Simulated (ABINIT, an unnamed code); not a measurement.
Two runs on Li2O (Fm-3m).

```
Li O
1.0
     0.00000    2.30500    2.30500
     2.30500    0.00000    2.30500
     2.30500    2.30500    0.00000
Li O
2 1
Cartesian
  1.1525 1.1525 1.1525
  3.4575 3.4575 3.4575
  0.0000 0.0000 0.0000
```

The cell and positions come from the Crystallography Open Database and are kept as given unless a step says otherwise.

The first (ABINIT, G0W0 on LDA, norm-conserving files, 4×4×4 mesh, 35 bands, screening to 141.5 eV, Godby-Needs plasmon pole) moved the gap on the mesh from 4.84 eV to 7.26 eV.

Q: What gap does the second give (ABINIT, one-shot COHSEX on LDA, norm-conserving files, 4×4×4 mesh, 35 bands, screening to 141.5 eV, static)?

8.88 eV, that is +1.62 eV from the first. The static limit lacks the factor Z and usually overshoots.

In the one-shot COHSEX run levels were corrected at 2 k points alone, so a gap called «on the mesh» is the least over those, and an edge elsewhere would be missed.

The 4×4×4 mesh is coarse for this cell, which bears on the long-range parts of exchange and screening.

Wall times in the study that this comes from, which may hold more runs than are used here (ABINIT, LDA, Li2O, 3 atoms, cutoff 36 Ha), all on 1 thread of Intel Xeon Platinum 8375C at 2.90GHz (Ice Lake), shared host:

| run | k-mesh | bands | screening cutoff | frequencies | wall time |
| --- | --- | --- | --- | --- | --- |
| SCF | 8×8×8 | – | – | – | 14 s |
| states at fixed density | 4×4×4 | 85 | – | – | 22 s |
| screening | 4×4×4 | 35 | 5.2 Ha | plasmon pole | 6.5 s |
| G0W0 self-energy | 4×4×4 | 35 | 5.2 Ha | plasmon pole | 3.8 s |
| one-shot COHSEX self-energy | 4×4×4 | 35 | 5.2 Ha | – | 2.1 s |

Each time is that of one step. Some steps read the files of earlier runs, which need not all be listed here.

[Paths, hosts, dates, memory and timing lines, banners, echoed tables and standing remarks are left out of the program output.]

[Logs are printed without paths, hosts, clocks, repeated set-up lines and the standing remarks that a program may print on its own settings, such as how far it seeks lower states.]

[Runs of the session that timed out or met a known fault of the program may be left out.]

[Hosts, paths, dates, database ids (printed as entryN), source tags and the programs' standing remarks are cut or masked in the printed files.]

[G0W0 gaps are taken among the corrected bands and points alone; a level outside them can change the order at an edge.]

[Where the unnamed code stands beside ABINIT at settings called matched, ABINIT's density can come from a denser mesh and the files from another edition; pairs whose starting gaps differed by over 0.03 eV were left out, so agreement reads better than it is.]
